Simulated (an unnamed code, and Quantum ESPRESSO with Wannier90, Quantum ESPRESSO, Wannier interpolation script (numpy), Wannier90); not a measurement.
# InSb in the unnamed code and in Quantum ESPRESSO with Wannier90

Aim: run one cell of InSb through two programs and see how far the Hall conductivities agree.

Main program and level: unnamed code, and Quantum ESPRESSO with Wannier90; PBE, plane waves, spinors with spin–orbit coupling; Wannier interpolation.

This is a report of a sequence of runs, with most program output left out.

### 1. Set-up

It takes space group I-4m2 (No. 119, tetragonal). The conventional cell has a = 5.889 Å, b = 5.889 Å, c = 3.273 Å, α = 90.00°, β = 90.00°, γ = 90.00°. In has 4 Sb at 3.06 Å and 2 In at 3.27 Å nearest. Nearest to Sb lie 4 In at 3.06 Å and 2 Sb at 3.27 Å. Farther neighbours are not listed.

The cell is taken from the Materials Project. The cell comes from a database of computed structures and need not be a phase that has been made.

### 2. Self-consistent run, the unnamed code

Without spin–orbit coupling the spin Hall conductivity of a non-magnetic crystal vanishes, so the run uses two-component states. It also sets the energy scale for the windows of the Wannier step. A path through the zone is solved too, as a test for the model.

File input.yaml:

```yaml
crystal:
  lattice:
    - [-2.94474, 2.94474, 1.636377]
    - [2.94474, -2.94474, 1.636377]
    - [2.94474, 2.94474, -1.636377]
  atoms:
    - { symbol: In, position: [0.25, 0.75, 0.5] }
    - { symbol: Sb, position: [0.0, 0.0, 0.0] }
kpoints:
  mp_grid: { grid: [7, 7, 7] }
  band_path:
    path:
      - [0.0, 0.0, 0.0]
      - [-0.5, 0.5, 0.0]
      - [-0.5, 0.5, 0.5]
      - [0.0, 0.0, 0.0]
      - [-0.3271992055, -0.3271992055, 0.3271992055]
      - [-0.6728007945, 0.3271992055, 0.6728007945]
    npoints: 15
scf:
  occupations: { method: fermi_dirac, width: 0.05 }
  n_extra_bands: 10
  max_iter: 120
hamiltonian:
  xc: pbe
magnetization:
  noncollinear: true
  spin_orbit: true
output:
  write_bands: true
  eigenvalues: true
checkpoint:
  write: ck
```

Launch:

```sh
> dft run input.yaml --threads 2 --pin off --max-ram 6144MiB --backend cpu --events-out ev --progress --plain --runs-dir out
```

Wall time 21 s (2 threads of Arm Neoverse V2, shared host); peak memory 0.56 GiB.

This step gave:

```
Fermi energy : 9.746 eV
```

The run, held to time reversal, converged; its Fermi energy lies at 9.75 eV on this program's zero.

### 3. Wannier functions

The dense sums are done on a tight-binding model made from this coarse mesh. The frozen window covers the Fermi energy, where the model has to be best; the outer window reaches high to give the trial orbitals states to project on.

Trial orbitals: In 5s, In 5p, Sb 5s and Sb 5p (16 spinor functions). The windows are counted from the Fermi energy of the run before: outer to 14.2 eV above it, frozen to 3.0 eV.

input.yaml, the sections that differ from step 2:

```yaml
kpoints:
  mp_grid: { grid: [7, 7, 7] }
checkpoint:
  read: ck
output:
  wannier:
    kmesh: [5, 5, 5]
    projections:
      - { species: In, l: s, shell: 5 }
      - { species: In, l: p, shell: 5 }
      - { species: Sb, l: s, shell: 5 }
      - { species: Sb, l: p, shell: 5 }
    seedname: w
    disentanglement: { window: [-1.56, 23.94], frozen_window: [-1.56, 12.7] }
# crystal, scf, hamiltonian, magnetization: as in step 2
```

Wall time 40 s (2 threads); peak memory 0.83 GiB.

The run warns that some states missed the solver's threshold; the test on the path below shows whether that reached the model.

The run wrote the overlaps, projections and energies for the next step.

### 4. Sums over the zone

The spin Berry curvature peaks sharply where spin–orbit coupling splits states near the Fermi energy, so the sum is repeated on finer meshes, and a temperature smooths the occupation step.

A script picks the subspace from the projections, lowers the spread by a short descent, and takes spin and orbital operators from the orthonormalised projections. Pairs of states closer than 0.02 eV are damped in the spin and orbital sums (the key broadening serves the optics alone). Meshes are rounded to multiples of the Wannier mesh, and the results are averaged over the point group, which imposes its zeros and equalities. The tops of the windows are set anew from the energies on the Wannier mesh. 

File berry.in:

```
seed = w
model = projections
fermi_energy = 9.74601
temperature = 300
threads = 2
electrons = 8
meshes = 30 30 30  65 65 65  95 95 95
reduce_mesh = true
outer_window = -1.56 22.19
frozen_window = -1.56 12.75
subspace_iterations = 15
spread_steps = 150
start = atomic
broadening = 0.2
plane = -0.5 -0.5 -0.0  1 0 0  0 1 0
plane_points = 61
node_window = 0.2
node_mesh = 14
bands_file = bands.tsv
path = 0 0 0  -0.5 0.5 -0  -0.5 0.5 0.5  0 0 0  -0.32719921 -0.32719921 0.32719921  -0.67280079 0.32719921 0.67280079
check_window = 1.5
```

Launch:

```sh
> python berry.py berry.in
```

Elapsed: 33 s, on 2 threads; peak memory 0.37 GiB.

Counting electrons on the dense mesh moves the Fermi energy by +49 meV from the typed one; the mesh and smearing of the self-consistent run and the miss of the model all enter. All sums of the script use the moved value.

The model follows the run's bands within 1.5 eV of the Fermi energy to 35 meV r.m.s. and 143 meV at worst, inside the 50 and 400 meV that were set as limits.

On the meshes from coarse to fine the spin Hall component z:xy at 300 K reads 635, 653 and 665 (hbar/e) S/cm. The last step changes it by about 2 %, in the same direction as the step before and not much less, so it is still drifting.

T = 300 K, mesh [95, 95, 95]. Table of spin Hall conductivity by shift of the Fermi energy, zero at the neutral filling; values in (hbar/e) S/cm:

```tsv
shift of the Fermi energy (eV)	z:xy	x:yz	y:zx
-1.50	797	-3.1	180
-1.35	856	130	287
-1.20	984	191	409
-1.05	946	145	381
-0.95	925	153	362
-0.80	818	152	382
-0.65	768	162	376
-0.50	764	178	397
-0.35	720	220	477
-0.20	690	205	517
-0.05	674	179	512
0.00	665	170	521
0.05	660	169	512
0.20	633	165	526
0.35	570	218	579
0.50	406	257	602
0.65	199	251	607
0.80	98.2	230	560
0.95	83.1	235	527
1.05	95.3	250	527
1.20	113	267	543
1.35	259	240	456
1.50	393	107	243
```

### 5. Self-consistent run, Quantum ESPRESSO

The second program starts from the same cell.

File scf.in:

```
&control
  calculation = 'scf', prefix = 'w', outdir = './tmp', pseudo_dir = './pseudo'
/
&system
  ibrav = 0, nat = 2, ntyp = 2
  ecutwfc = 68
  occupations = 'smearing', smearing = 'fd', degauss = 0.003675
  nbnd = 39
  noncolin = .true., lspinorb = .true.
/
&electrons
  conv_thr = 1e-09, mixing_beta = 0.4, mixing_mode = 'plain', electron_maxstep = 100
/
CELL_PARAMETERS angstrom
 -2.94474000 2.94474000 1.63637700
 2.94474000 -2.94474000 1.63637700
 2.94474000 2.94474000 -1.63637700
ATOMIC_SPECIES
 In 1.0 In.upf
 Sb 1.0 Sb.upf
ATOMIC_POSITIONS crystal
 In 0.25000000 0.75000000 0.50000000
 Sb 0.00000000 0.00000000 0.00000000
K_POINTS automatic
 7 7 7 0 0 0
```

Launch:

```sh
> OMP_NUM_THREADS=1 mpirun -n 2 pw.x -nk 2 -in scf.in > scf.out
```

Numbers from this step:

| Item | Value |
| --- | --- |
| Fermi energy | 10.12 eV |

The run, held to time reversal, converged; its Fermi energy lies at 10.12 eV on this program's zero.

### 6. States on the Wannier mesh

This interface needs every point of a uniform mesh, without symmetry, and many empty states for the outer window.

File nscf.in:

```
&control
  calculation = 'nscf', prefix = 'w', outdir = './tmp', pseudo_dir = './pseudo', verbosity = 'low'
/
&system
  ibrav = 0, nat = 2, ntyp = 2
  ecutwfc = 68
  occupations = 'smearing', smearing = 'fd', degauss = 0.003675
  nbnd = 46
  noncolin = .true., lspinorb = .true.
  nosym = .true., noinv = .true.
/
&electrons
  conv_thr = 1e-09, mixing_beta = 0.4, mixing_mode = 'plain', electron_maxstep = 100, diago_full_acc = .true.
/
CELL_PARAMETERS angstrom
 -2.94474000 2.94474000 1.63637700
 2.94474000 -2.94474000 1.63637700
 2.94474000 2.94474000 -1.63637700
ATOMIC_SPECIES
 In 1.0 In.upf
 Sb 1.0 Sb.upf
ATOMIC_POSITIONS crystal
 In 0.25000000 0.75000000 0.50000000
 Sb 0.00000000 0.00000000 0.00000000
K_POINTS crystal
125
 0.0000000000 0.0000000000 0.0000000000 0.00800000
 0.0000000000 0.0000000000 0.2000000000 0.00800000
 0.0000000000 0.0000000000 0.4000000000 0.00800000
 ... (the rest of the uniform mesh)
```

Launch:

```sh
> OMP_NUM_THREADS=1 mpirun -n 2 pw.x -nk 2 -in nscf.in > nscf.out
```

### 7. Overlaps, projections and spin matrices

Overlaps between neighbouring points give spreads and the position operator; the spin matrices serve the spin current.

File pw2wan.in:

```
&inputpp
  outdir = './tmp', prefix = 'w', seedname = 'w'
  write_mmn = .true., write_amn = .true., write_spn = .true., spn_formatted = .true.
/
```

Launch:

```sh
> OMP_NUM_THREADS=1 mpirun -n 2 pw2wannier90.x -in pw2wan.in > pw2wannier90.out
```

### 8. Wannier90

The subspace is chosen for smoothness across the zone with the frozen states kept; with no localisation steps the functions are the projections of the trial orbitals on that subspace.

File w.win:

```
num_wann = 16
num_bands = 26
exclude_bands = 1-20
dis_win_max = 21.05
dis_froz_max = 13.12
dis_num_iter = 100
dis_conv_tol = 1e-7
dis_mix_ratio = 0.8
num_iter = 0
conv_tol = 1e-6
conv_window = 4
num_print_cycles = 50
guiding_centres = true
spinors = true
spn_formatted = true
write_u_matrices = true
begin projections
f=0.250000,0.750000,0.500000:s;p
f=0.000000,0.000000,0.000000:s;p
end projections
begin unit_cell_cart
ang
 -2.94474000 2.94474000 1.63637700
 2.94474000 -2.94474000 1.63637700
 2.94474000 2.94474000 -1.63637700
end unit_cell_cart
begin atoms_frac
In 0.25000000 0.75000000 0.50000000
Sb 0.00000000 0.00000000 0.00000000
end atoms_frac
mp_grid = 5 5 5
begin kpoints
 0.0000000000 0.0000000000 0.0000000000
 0.0000000000 0.0000000000 0.2000000000
 0.0000000000 0.0000000000 0.4000000000
 ... (the rest of the uniform mesh)
end kpoints
```

Launch:

```sh
> OMP_NUM_THREADS=1 mpirun -n 2 wannier90.x w > wannier90.out
```

Read from the output:

* gauge-invariant spread: 30.81 Å²
* diagonal spread: 0.1716 Å²
* off-diagonal spread: 14.56 Å²
* total spread: 45.54 Å²

Interpolated by postw90 (geninterp) along a path through the zone, the model misses the run's bands near the Fermi energy by 39 meV r.m.s. (102 meV at most).

### 9. Berry-phase sums

The same sums are made on Wannier90's model.

A script takes Wannier90's subspace and gauge as they are, with no iterations of its own, and reads the exact spin matrices. Pairs of states closer than 0.02 eV are damped in the spin and orbital sums (the key broadening serves the optics alone). Meshes are rounded to multiples of the Wannier mesh, and the results are averaged over the point group, which imposes its zeros and equalities. 

File berry.in:

```
seed = w
model = wannier90
reduce_mesh = true
fermi_energy = 10.11883
temperature = 300
threads = 2
electrons = 8
meshes = 30 30 30  65 65 65  95 95 95
outer_window = -1.24 21.05
frozen_window = -1.24 13.12
broadening = 0.1
plane = -0.0 -0.5 -0.5  0 1 0  0 0 1
plane_points = 61
node_window = 0.2
node_mesh = 14
```

Launch:

```sh
> python berry.py berry.in
```

Run time: 41 s. Hardware: 2 threads; peak memory 0.17 GiB.

Counting electrons on the dense mesh moves the Fermi energy by +57 meV from the typed one; the mesh and smearing of the self-consistent run and the miss of the model all enter. All sums of the script use the moved value.

The model follows the run's bands within 1.5 eV of the Fermi energy to 39 meV r.m.s. and 102 meV at worst, inside the 50 and 400 meV that were set as limits.

On the meshes from coarse to fine the spin Hall component z:xy at 300 K reads 621, 648 and 652 (hbar/e) S/cm. The last step changes it by under 1 %, so at the Fermi energy the sum has settled for this model.

### 10. The two chains compared

Potentials: PAW in the unnamed code, norm-conserving in Quantum ESPRESSO. Cutoffs 420 and 925.2 eV, self-consistent meshes 7×7×7 and 7×7×7, smearing 0.05 and 0.05 eV.

```tsv
quantity	unnamed code	Quantum ESPRESSO
spin Hall conductivity ((hbar/e) S/cm)	665	652
miss along the path near the Fermi energy, r.m.s. (eV)	0.03510	0.0388
```

The runs together, line z:xy. The spin Hall conductivity, z:xy by shift of the Fermi energy, zero at the neutral filling; values in (hbar/e) S/cm:

```tsv
shift of the Fermi energy (eV)	unnamed code	Quantum ESPRESSO
-1.50	797	826
-1.40	833	844
-1.30	902	924
-1.20	984	955
-1.10	970	927
-1.00	936	879
-0.90	894	827
-0.80	818	765
-0.65	768	725
-0.55	775	746
-0.45	757	736
-0.35	720	709
-0.25	697	686
-0.15	688	672
-0.05	674	662
0.00	665	652
0.05	660	651
0.15	647	636
0.25	636	618
0.35	570	552
0.45	474	437
0.55	325	291
0.65	199	177
0.80	98.2	81.1
0.90	87.4	72.7
1.00	85.4	88.9
1.10	99.9	114
1.20	113	158
1.30	199	279
1.40	324	408
1.50	393	464
```

### 11. By hand

The volume an atom is 28.38 Å³, and its cube root, d = 3.05 Å, serves as a length scale. One conductance quantum over that length gives (e²/h)/d = 3.874×10⁻⁵ S / 3.05×10⁻⁸ cm = 1270 S/cm. The computed 652 (ħ/e) × S/cm is 0.51 of that. For a sample with a resistivity of 50 μΩ cm (σ = 2×10⁴ S/cm, a value assumed for the example) the spin Hall angle, θ = (2e/ħ) σ_s/σ, would be 2 × 652/20000 = 6.5 %; authors who leave out the factor 2 quote half of that.

### 12. What came out

```
spin Hall conductivity, unnamed          : 665 (hbar/e) S/cm
spin Hall conductivity, Quantum ESPRESSO : 652 (hbar/e) S/cm
```

In words: The spin Hall conductivities, 665 and 652, differ by 2.0 % of the larger. Over the scan the two curves (z:xy) lie furthest apart at a shift of 1.35 eV (259 against 349), which is 9.0 % of the larger curve's peak. Both models are summed by one script on like meshes, so this tests the states and the Wannier functions, not the sum. The spin operators differ too: projected for the unnamed code, exact for Quantum ESPRESSO. postw90, at 0 K, on coarse meshes and at the typed Fermi energy (-57 meV from the one used above), gives a spin Hall component z:xy of 589 on 25×25×25; sums at 0 K on such meshes scatter, so these are rough checks. Only the intrinsic part is computed; wherever there are carriers, scattering adds side-jump and skew parts of either sign. The cell comes from a database of computed structures and need not be a phase that has been made.

[Logs and program files are shortened in this print: banners, set-up blocks, solver, clock and traceback lines can be left out without a mark of their own.]

[Logs are printed without paths, hosts, clocks, repeated set-up lines and the standing remarks that a program may print on its own settings, such as how far it seeks lower states.]

[Hosts, paths, dates, database ids (printed as entryN), source tags and the programs' standing remarks are cut or masked in the printed files.]

[Where a cell is said to come from a database of computed structures, the database is the Materials Project.]

[Lattice constants of own cells that a recipe calls measured were typed without a cited source.]

[This study's Quantum ESPRESSO runs used version 7.5.]
